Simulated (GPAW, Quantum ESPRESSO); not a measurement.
The O K edge of atom 5 in Ag2O3 (Pn-3m), with 4 Ag at 2.12 Å (tetrahedral, site symmetry -42m), was computed in 2 ways: excited-electron core hole (neutral cell) and no core hole. Program and functional: Quantum ESPRESSO XSpectra, PBE, Lorentzian half width 0.3 eV up to 4 eV, rising linearly to 2.5 eV at 25 eV; cells of 10 atoms.

Each run is counted from its own lowest empty level or Fermi level and scaled to a mean of 1 over its first 20 eV.

```
E (eV)  run 1  run 2
  -2.0   0.15   0.08
  -1.0   0.43   0.24
   0.0   4.10   2.48
   1.0   1.88   0.54
   2.0   0.33   0.16
   3.0   0.22   0.19
   4.0   0.45   0.60
   5.0   0.87   0.99
   6.0   0.49   0.50
   7.0   0.64   0.97
   8.0   1.05   1.57
   9.0   1.25   1.46
  10.0   0.93   1.01
  11.0   0.73   0.90
  12.0   0.75   0.97
  13.0   0.82   1.10
  14.0   0.88   1.19
  15.0   0.93   1.27
  16.0   0.99   1.30
  17.0   0.95   1.18
  18.0   0.83   1.02
  19.0   0.76   0.94
  20.0   0.71   0.90
  21.0   0.67   0.87
  22.0   0.68   0.91
  23.0   0.74   1.00
  24.0   0.80   1.06
  25.0   0.82   1.06
  26.0   0.79   1.01
  27.0   0.74   0.93
  28.0   0.67   0.82
  29.0   0.59   0.74
  30.0   0.54   0.67
  31.0   0.50   0.64
  32.0   0.48   0.63
```

Question: Which run is which?

Run 1: no core hole (area from −2 to 6 eV 9.4, main maxima 0.4 eV (6.91), 5.1 eV (0.88), 8.8 eV (1.26) and 16.2 eV (1.00)). Run 2: excited-electron core hole (neutral cell) (area from −2 to 6 eV 5.3, main maxima 0.1 eV (3.22), 4.8 eV (1.04), 8.4 eV (1.65) and 15.8 eV (1.31)). With each curve scaled to its own mean, the area from −2 to 6 eV with the hole is 5.3 against 9.4, and the centre of weight from −1 to 20 eV moves by +2.3 eV (first and strongest maxima below 20 eV: 0.4 eV (6.91), 8.8 eV (1.26) and 16.2 eV (1.00) without the hole, 0.1 eV (3.22), 8.4 eV (1.65) and 15.8 eV (1.31) with it): the near-edge weight falls against the higher-lying part.

Measured cost of this study's runs, whether or not they are used above (PBE, Ag2O3, 10 atoms, cutoff 50 Ry), on shared hosts:

| program | run | k-mesh | core hole | hardware | wall time |
| --- | --- | --- | --- | --- | --- |
| Quantum ESPRESSO's pw.x | SCF | 6×6×6 | – | 4 MPI ranks of Arm Neoverse V2 | 66 s |
| Quantum ESPRESSO's xspectra.x | a stored spectrum broadened anew | 6×6×6 | – | 1 thread of Arm Neoverse V2 | 5 s |
| Quantum ESPRESSO's pw.x | SCF | 5×5×5 | XCH | 4 MPI ranks of Arm Neoverse V2 | 39 s |
| Quantum ESPRESSO's xspectra.x | a stored spectrum broadened anew | 6×6×6 | XCH | 1 thread of Arm Neoverse V2 | 5.4 s |

Each time is that of one step. Some steps read the files of earlier runs, which need not all be listed here.

[Banner, clock and machine lines of the logs are left out without a mark of their own.]

[Logs are printed without paths, hosts, clocks, repeated set-up lines and the standing remarks that a program may print on its own settings, such as how far it seeks lower states.]

[Hosts, paths, dates, database ids (printed as entryN), source tags and the programs' standing remarks are cut or masked in the printed files.]

[Lists of maxima count a maximum above −3 eV only where it reaches 4 % of the highest in the window and stands out from its surroundings by 2 % of it (1.5 % where it reaches 55 %); shoulders and weaker maxima are passed over, and of the rest the first, up to two pre-edge ones and the few strongest are named.]

[This study's Quantum ESPRESSO runs used version 7.5.]
